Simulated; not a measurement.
# V_B (site 2) in B (R-3m), charge −1

Aim: the structure, spin and electronic states of V_B (site 2) in B (R-3m) with charge −1. The model is a cell of 96 host atoms with 1 B taken out.

Method: plane-wave PAW DFT, PBEsol; relaxation and single points of a defect supercell at fixed charge in a uniform background.

## Step 1: Starting point

The cell holds 95 atoms: 95 B. Cell: a = 10.057 Å, b = 10.057 Å, c = 10.057 Å, α = 58.0°, β = 58.0°, γ = 58.0°. It derives from B (space group R-3m). Nearest the centre at fractional (0.611, 0.611, 0.315): B58 at 1.77 Å, B35 at 1.77 Å, B74 at 1.79 Å, B29 at 1.79 Å, B52 at 1.79 Å, B80 at 1.99 Å, B79 at 1.99 Å, B36 at 2.67 Å. The cell carries charge −1.

Screening for the image-charge correction: ε∞ = (10.40, 10.40, 7.74), ε0 = (10.58, 10.58, 7.78), from a response run on this crystal (DFPT, PBEsol) at that run's own cell.

The cell's shortest repeat is 9.8 Å.

## Step 2: Geometry, PBEsol

Each atom starts 0.05 Å or so off its site in a random direction: a symmetric start keeps its symmetry, and would miss off-centre moves and Jahn–Teller distortions. Forces are taken at one point at (¼, ¼, ¼). The cell holds 1 electron more than the neutral one, with a uniform background that keeps it neutral on the whole.

qm1.relax/input.yaml reads:

```yaml
crystal:
  lattice:
    - [2.43814393, 1.40766305, 4.16643309]
    - [-2.43814393, 1.40766305, 4.16643309]
    - [0.0, -2.8153261, 4.16643309]
  atoms:
    - { symbol: B, position: [0.01061714, 0.65382302, 0.01061714] }
    - { symbol: B, position: [0.01061714, 0.01061714, 0.65382302] }
    - { symbol: B, position: [0.65382302, 0.01061714, 0.01061714] }
    - { symbol: B, position: [0.34617698, 0.98938286, 0.98938286] }
    - { symbol: B, position: [0.98938286, 0.34617698, 0.98938286] }
    - { symbol: B, position: [0.98938286, 0.98938286, 0.34617698] }
    - { symbol: B, position: [0.22158835, 0.62980812, 0.22158835] }
    - { symbol: B, position: [0.22158835, 0.22158835, 0.62980812] }
    - { symbol: B, position: [0.62980812, 0.22158835, 0.22158835] }
    - { symbol: B, position: [0.37019188, 0.77841165, 0.77841165] }
    - { symbol: B, position: [0.77841165, 0.37019188, 0.77841165] }
    - { symbol: B, position: [0.77841165, 0.77841165, 0.37019188] }
  supercell: [2, 2, 2]
  defects: [{ vacancy: 79 }]
total_charge: -1
basis:
  ecutwfc: 420
  xc_grid: 2
hamiltonian:
  xc: pbesol
  pseudopotentials: { kind: paw, paw: { folder: soft_1 }, xc_functional: pbe }
kpoints:
  mp_grid: { grid: [1, 1, 1], shift: [0.25, 0.25, 0.25] }
scf:
  occupations: { method: fixed }
  max_iter: 80
output:
  forces: true
  charged_corrections: { epsilon: [10.4, 10.4, 7.74], static_epsilon: [10.58, 10.58, 7.78] }
relax:
  f_tol: 0.02
  max_steps: 80
  random_displacement: { amplitude: 0.05, seed: 3872 }
checkpoint:
  write: "../qm1.relax.run"
  compress: false
  write_wavefunctions: true
  write_every: 100000
```

The run is started by

```console
$ dft run input.yaml --threads 4 --pin off --max-ram 7536MiB --backend cpu --events-out ev --progress --plain --runs-dir out
```

Numbers of over 12 decimals in the logs are rounded to 6 here.

Output:

```text
[... repeated set-up lines and file paths are left out, and long positions are rounded to six places ...]
Engine: dft, x86_64-unknown-linux-gnu
Pseudopotentials: kind: paw
Pseudopotential: B, paw, valence charge 3, recommended cutoff 420 eV (normal), soft_1/B.paw
Functional definition: PBEsol
  exchange = pbesol_x
  correlation = pbesol_c
Crystal: 95 atoms, lattice volume = 686.379 Å³
Basis set: ecut = 420 eV, 13449 PW (Γ), exchange–correlation on 144×144×144 points (8 copies of the dense FFT grid, shifted against one another)
Bands: 238, of which v1, the nominal top of the filled ones, is band 143 counted from 1 (142 counted from 0)
Symmetry: 1 space group operations
k-points: 1
Non-local potential: B, projectors of the file, l = 0: 2, l = 1: 2, l = 2: 1
PAW form: soft (Blöchl's): semilocal exchange-correlation on the pseudo side does not see the compensation charge
PAW frozen core: B, regenerated for the run's functional, and the local potential with it (the file was generated under x = pbe(κ = 0.804, μ = 0.219515), c = pbe(β = 0.066725))
PAW one-centre angular grid: B, 110 points (default); XC on 64 Gauss nodes
Initial density: superposition of atomic densities (chi_scale 0.1, normalization cell)
Initial wavefunctions: pseudopotential atomic-orbital guess
Functional: x = pbesol(κ = 0.804, μ = 0.123457), c = pbesol(β = 0.046)
SCF iter   1: F=—  HF=-14521.977744 eV  |F-HF|=—  |Δ(HF+E_count)|=         —  Δρ=9.45e-2  dr2=9.37e1  ethr=3.10e-3  ⟨swp⟩=5.0  Hψ=979  notcnv=0  defer=93
preconditioner: auto → Resta (q_TF=auto, 2.358 Å⁻¹)  ε∞=4.5  [insulator: Δε(μ)=0.724 eV  Ē_g=12.859 eV  n_scr=168 (ndim 8)  ℏωp=24.0 eV  f_vac=0.000  ε∞_Penn≈4.5]
SCF iter   2: F=—  HF=-14496.692640 eV  |F-HF|=—  |Δ(HF+E_count)|=    2.53e1  Δρ=4.83e-2  dr2=2.24e1  ethr=3.10e-3  ⟨swp⟩=3.0  Hψ=383  notcnv=0  defer=93
SCF iter   3: F=—  HF=-14488.473184 eV  |F-HF|=—  |Δ(HF+E_count)|=    8.22e0  Δρ=6.92e-3  dr2=5.87e-1  ethr=3.10e-3  ⟨swp⟩=2.0  Hψ=294  notcnv=0  defer=88
SCF iter   4: F=—  HF=-14488.395191 eV  |F-HF|=—  |Δ(HF+E_count)|=   7.80e-2  Δρ=2.55e-3  dr2=1.49e-1  ethr=2.05e-4  ⟨swp⟩=2.0  Hψ=302  notcnv=0  defer=93
SCF iter   5: F=—  HF=-14488.387354 eV  |F-HF|=—  |Δ(HF+E_count)|=   7.84e-3  Δρ=9.80e-4  dr2=1.30e-2  ethr=5.20e-5  ⟨swp⟩=2.0  Hψ=229  notcnv=0  defer=93
SCF iter   6: F=—  HF=-14488.390625 eV  |F-HF|=—  |Δ(HF+E_count)|=   3.27e-3  Δρ=2.38e-4  dr2=5.67e-4  ethr=4.56e-6  ⟨swp⟩=2.0  Hψ=282  notcnv=0  defer=93
SCF iter   7: F=—  HF=-14488.391253 eV  |F-HF|=—  |Δ(HF+E_count)|=   6.28e-4  Δρ=6.47e-5  dr2=8.18e-5  ethr=1.98e-7  ⟨swp⟩=2.0  Hψ=373  notcnv=0  defer=87
SCF iter   8: F=-14488.391266 eV  HF=-14488.391267 eV  |F-HF|=1.20e-6  |Δ(HF+E_count)|=   1.44e-5  Δρ=1.99e-5  dr2=5.93e-6  ethr=3.50e-9  ⟨swp⟩=3.0  Hψ=779  notcnv=0
SCF 1 converged in 8 iterations: F = -14488.391266 eV  dr2 = 5.93e-6
  greatest PAW one-centre occupation: 0.561 electrons in one spin orbital (limit 2), on the B atom at site 5 (counted from 0), in its partial waves of l = 0
relax step   1: F+E_penalty+E_count = -14488.39126606 eV  Δ(F+E_penalty+E_count) = +0.000e0 eV  max|allowed force component| = 2.508e0 eV/Å  Δτ_max = 0.0000 Å  (8 SCF iters, dr2 threshold 1.00e-5 eV, accepted)
[... the SCF cycles and remarks between the steps are left out from here to the last step ...]
relax step   2: F+E_penalty+E_count = -14490.43400449 eV  Δ(F+E_penalty+E_count) = -2.043e0 eV  max|allowed force component| = 1.243e0 eV/Å  Δτ_max = 0.0796 Å  (5 SCF iters, dr2 threshold 1.00e-4 eV, accepted)
relax step   3: F+E_penalty+E_count = -14490.77822991 eV  Δ(F+E_penalty+E_count) = -3.442e-1 eV  max|allowed force component| = 9.393e-1 eV/Å  Δτ_max = 0.2000 Å  (6 SCF iters, dr2 threshold 9.65e-5 eV, accepted)
relax step   4: F+E_penalty+E_count = -14491.34264697 eV  Δ(F+E_penalty+E_count) = -5.644e-1 eV  max|allowed force component| = 1.510e-1 eV/Å  Δτ_max = 0.1106 Å  (5 SCF iters, dr2 threshold 1.00e-4 eV, accepted)
relax step   5: F+E_penalty+E_count = -14491.36283762 eV  Δ(F+E_penalty+E_count) = -2.019e-2 eV  max|allowed force component| = 9.154e-2 eV/Å  Δτ_max = 0.0152 Å  (5 SCF iters, dr2 threshold 1.42e-6 eV, accepted)
relax step   6: F+E_penalty+E_count = -14489.98489991 eV  Δ(F+E_penalty+E_count) = +1.378e0 eV  max|allowed force component| = 1.495e0 eV/Å  Δτ_max = 0.1848 Å  (8 SCF iters, dr2 threshold 5.24e-7 eV, rejected (line search))
relax step   7: F+E_penalty+E_count = -14491.36759060 eV  Δ(F+E_penalty+E_count) = -4.753e-3 eV  max|allowed force component| = 2.506e-2 eV/Å  Δτ_max = 0.0142 Å  (8 SCF iters, accepted)
SCF iter   1: F=—  HF=-14491.367981 eV  |F-HF|=—  |Δ(HF+E_count)|=         —  Δρ=2.46e-4  dr2=4.55e-4  ethr=2.14e-6  ⟨swp⟩=4.0  Hψ=444  notcnv=0  defer=93
SCF iter   2: F=—  HF=-14491.367856 eV  |F-HF|=—  |Δ(HF+E_count)|=   1.25e-4  Δρ=1.17e-4  dr2=8.27e-5  ethr=1.59e-7  ⟨swp⟩=2.0  Hψ=247  notcnv=0  defer=87
SCF iter   3: F=—  HF=-14491.368026 eV  |F-HF|=—  |Δ(HF+E_count)|=   1.70e-4  Δρ=1.49e-5  dr2=1.34e-6  ethr=2.89e-8  ⟨swp⟩=2.0  Hψ=287  notcnv=0  defer=87
SCF iter   4: F=-14491.368025 eV  HF=-14491.368025 eV  |F-HF|=5.42e-8  |Δ(HF+E_count)|=   3.27e-7  Δρ=3.06e-6  dr2=9.98e-8  ethr=3.50e-11  ⟨swp⟩=4.0  Hψ=671  notcnv=0
SCF 8 converged in 4 iterations: F = -14491.368025 eV  dr2 = 9.98e-8
relax step   8: F+E_penalty+E_count = -14491.36802529 eV  Δ(F+E_penalty+E_count) = -4.347e-4 eV  max|allowed force component| = 8.900e-3 eV/Å  Δτ_max = 0.0031 Å  (4 SCF iters, accepted)
NSCF: frozen V_eff on 1 k-points
the band table was solved once a step of the walk had ended and its energy, with any forces and stress, was formed, with the checks that follow a solve (1266 applications of the Hamiltonian). They found nothing against the state; [...]
SCF converged after 4 iterations
Free energy (F): -14491.368025 eV
Harris-Foulkes:  -14491.368025 eV  (|F-HF|=5.42e-8)
Internal energy: -14491.368025 eV  (E = F + TS)
E sigma→0 (E₀):  -14491.368025 eV
Fermi energy:    9.007374 eV
--- Per-component energies (eV) ---
  E_band       = 730.311565
  E_kinetic    = 4787.766615
  E_local      = -2615.250581  (includes V_loc(G=0)·N_el)
  E_nonlocal   = 751.056317
  E_hartree    = 878.168450
  E_xc         = -3130.983454
  E_vxc        = -3700.273924  (∫ρ·V_xc dr)
  E_paw        = -7130.106934  (= ΣΔE_a)
  E_vpaw       = -249.324368  (= ΣTr[D̂ρ^β])
  E_aug_tail   = 0.000641  (compensation charges beyond the density's cutoff)
  E_ewald      = -8033.416616
  E_core_change = 1.397536  (= ΣΔE_core)
  E_smearing   = -0.000000  (= −TS)
  E_closure    = -0.000000  (closes the sum)
  E_deformation_potential = -18.804943  (in the stress; not in F)
  Σ components = -14491.368025   (vs F -14491.368025, Δ=0.00e0)
--- Forces (eV/Å), atoms counted from 1 ---
  atom   1  B      0.00148356     0.00204902    -0.00611544
  atom   2  B     -0.00133656    -0.00243419     0.00029505
  [... 26 atoms left out ...]
  atom  29  B     -0.00321482     0.00113514     0.00002727
  [... 5 atoms left out ...]
  atom  35  B      0.00890016     0.00078736     0.00232187
  atom  36  B     -0.00303323    -0.00346524    -0.00093543
  [... 2 atoms left out ...]
  atom  39  B     -0.00246323    -0.00214891     0.00189790
  [... 12 atoms left out ...]
  atom  52  B      0.00292312    -0.00273326    -0.00161985
  [... 5 atoms left out ...]
  atom  58  B     -0.00665945     0.00253787     0.00261456
  [... 1 atom left out ...]
  atom  60  B     -0.00122818    -0.00344416     0.00173584
  [... 13 atoms left out ...]
  atom  74  B     -0.00079443     0.00327634     0.00274664
  [... 4 atoms left out ...]
  atom  79  B     -0.00421797     0.00059085     0.00280669
  atom  80  B      0.00653485     0.00018993     0.00108881
  [... 15 atoms left out ...]
  max |Σ_I F_I| component: 5.93e-5 eV/Å
--- Charged-cell corrections in eV (Makov–Payne, q = -1.000 e, ε = [10.580, 10.580, 7.780]) ---
  F (periodic)     = -14491.368025  (uncorrected; the corrections below are reported, never added to it)
  E_corr1          = +0.245165  (monopole, q²α_M/2ε̄L, of the cell on which ε is isotropic)
  F Makov-Payne    = -14491.122861  (F + E_corr1; no measured alignment; for a localised charge, not one spread in a band: unchecked)
  no potential alignment in this run, which stands beside a crystal: run the host's input off dft write-host-input, and read the two finished runs by dft place-levels (neither reads a slab, a wire or a sheet, whose cell leaves a vacuum)
--- Band table (eV) ---
  k-point 0: bands = ["-7.1829", "-6.7262", "-6.3723", "-6.3622", [... 230 left out ...] "18.5562", "18.6674", "18.6755", "18.7526"]
--- Relaxed structure (8 steps of the walk, 7 accepted, 0 SCFs on fresh bases) ---
  F+E_penalty+E_count = -14491.36802529 eV   max|allowed force component| = 8.900e-3 eV/Å
  atoms:
    - { symbol: B, position: [-5.0377876656459986e-5, 0.329458, 0.008643] }
    - { symbol: B, position: [0.006025, 0.006696, 0.325095] }
    [... 26 atoms left out ...]
    - { symbol: B, position: [0.491005, 0.668460, 0.506884] }
    [... 5 atoms left out ...]
    - { symbol: B, position: [0.402808, 0.677995, 0.385575] }
    - { symbol: B, position: [0.399857, 0.872280, 0.193640] }
    [... 2 atoms left out ...]
    - { symbol: B, position: [0.326393, 0.502785, 0.507651] }
    [... 12 atoms left out ...]
    - { symbol: B, position: [0.667751, 0.491742, 0.506856] }
    [... 5 atoms left out ...]
    - { symbol: B, position: [0.677276, 0.403530, 0.385563] }
    [... 1 atom left out ...]
    - { symbol: B, position: [0.871593, 0.400527, 0.193619] }
    [... 13 atoms left out ...]
    - { symbol: B, position: [0.500031, 0.500724, 0.329904] }
    [... 4 atoms left out ...]
    - { symbol: B, position: [0.626365, 0.804332, 0.108715] }
    - { symbol: B, position: [0.803618, 0.627076, 0.108708] }
    [... 15 atoms left out ...]
```

The job ended after 22 s (4 threads of AMD EPYC 9B45 (Zen 5), shared host; peak memory 1.3 GiB).

Relaxation path:

| step | energy less that of the first step (eV) | largest force component (eV/Å) |
| --- | --- | --- |
| 1 | 0.0000 | 2.5084 |
| 2 | -2.0427 | 1.2428 |
| 3 | -2.3870 | 0.9393 |
| 4 | -2.9514 | 0.1510 |
| 5 | -2.9716 | 0.0915 |
| 6 | -1.5936 | 1.4948 |
| 7 | -2.9763 | 0.0251 |
| 8 | -2.9768 | 0.0089 |

Relaxation step 6 was tried and not accepted.

The atoms that moved most (Å, from the sites as typed, ahead of the random displacement, the mean shift of all atoms taken out):

| atom | dx | dy | dz | length |
| --- | --- | --- | --- | --- |
| B36 | 0.138 | -0.060 | 0.017 | 0.151 |
| B60 | -0.138 | -0.060 | 0.016 | 0.151 |
| B80 | -0.131 | 0.032 | 0.022 | 0.137 |
| B79 | 0.131 | 0.032 | 0.022 | 0.136 |
| B58 | -0.105 | 0.045 | 0.022 | 0.116 |
| B35 | 0.104 | 0.045 | 0.022 | 0.116 |
| B29 | 0.008 | -0.086 | 0.030 | 0.092 |
| B52 | -0.008 | -0.086 | 0.030 | 0.092 |

The largest force component ends at 0.0089 eV/Å, within the tolerance of 0.02 eV/Å. The energy fell by 2.98 eV, counted from the randomly displaced start.

Neighbours of the ideal centre at the end:

```csv
atom,distance (Å)
B58,1.660
B35,1.665
B74,1.855
B52,1.867
B29,1.870
B80,1.950
B79,1.953
B60,2.511
B36,2.517
```

Among the atoms that came to bonding distance: B79–B80 1.73 Å (from 1.99).

## Step 3: Single point

The relaxed structure is kept and the sampling changed to a 2×2×2 shifted mesh. This run also reports how far each state near the gap is spread.

The sampling is now a 2×2×2 shifted mesh.

qm1.point/input.yaml reads:

```yaml
crystal:
  checkpoint: "../qm1.relax.run"
  host: checkpoint
total_charge: -1
basis:
  ecutwfc: 420
  xc_grid: 2
hamiltonian:
  xc: pbesol
  pseudopotentials: { kind: paw, paw: { folder: soft_1 }, xc_functional: pbe }
kpoints:
  mp_grid: { grid: [2, 2, 2], shift: [0.5, 0.5, 0.5] }
scf:
  occupations: { method: fermi_dirac, width: 0.01 }
  max_iter: 80
output:
  forces: true
  eigenvalues: true
  charged_corrections:
    epsilon: [10.4, 10.4, 7.74]
    static_epsilon: [10.58, 10.58, 7.78]
    defect_position: [0.610794, 0.610794, 0.314904]
  eigenstates: { localisation: true }
  populations: true
  band_densities: [{ bands: [v1, v1] }, { bands: [c1, c1] }]
  write_density: true
  write_potential: true
  volumetric_format: npy
  elf: true
checkpoint:
  read: "../qm1.relax.run"
  write: "../qm1.point.run"
  compress: false
  write_wavefunctions: false
  write_every: 100000
```

Output:

```text
Error: inconsistent input (output.charged_corrections.static_epsilon): in a host of one element the moves of its sublattices along the charge's field cancel in the sum by which one of two constants is taken: a run that moves no atom types one constant, with [...]
```

Elapsed: 0.07 s, on 4 threads; peak memory 0.12 GiB.

The input was rejected at the start.

The program's message: “Error: inconsistent input (output.charged_corrections.static_epsilon): in a host of one element the moves of its sublattices along the charge's field cancel in the sum by which one of two constants is …”

## Step 4: Summary of results

- charge: −1
- total moment: none, the run has no spin polarisation
- energy gained in the first finished relaxation of this state as set up: 2.98 eV, from the randomly displaced start
- largest displacement from the ideal sites: 0.15 Å
- atoms nearest to the centre: B 1.66, B 1.67, B 1.85, B 1.87, B 1.87, B 1.95, B 1.95 Å

What this shows: At charge −1 the cell relaxes by 2.98 eV from its start (a figure that depends in part on that start) in its first finished relaxation; after the last one (PBEsol) atoms stand up to 0.15 Å from the ideal sites. The energy fell by 2.977 eV from the randomly displaced start; against the sites as typed, B36 ends farthest off, by 0.15 Å, once the mean shift is taken out. The character of the states at the filling edge was not obtained, because no run with that analysis finished for this charge. Limits: one k-point off the zone centre stands for the whole zone; PBEsol makes the gap too small and tends to spread out bound carriers.

[Logs are printed without paths, hosts, clocks, repeated set-up lines and the standing remarks that a program may print on its own settings, such as how far it seeks lower states.]

[Hosts, paths, dates, database ids (printed as entryN), source tags and the programs' standing remarks are cut or masked in the printed files.]

[A defect's name tells the site on which it was built; relaxed atoms can leave that site.]

[For some hosts the program warned that the k-mesh of the response run may be too coarse for force constants and the static dielectric constant; such warnings are not shown here.]
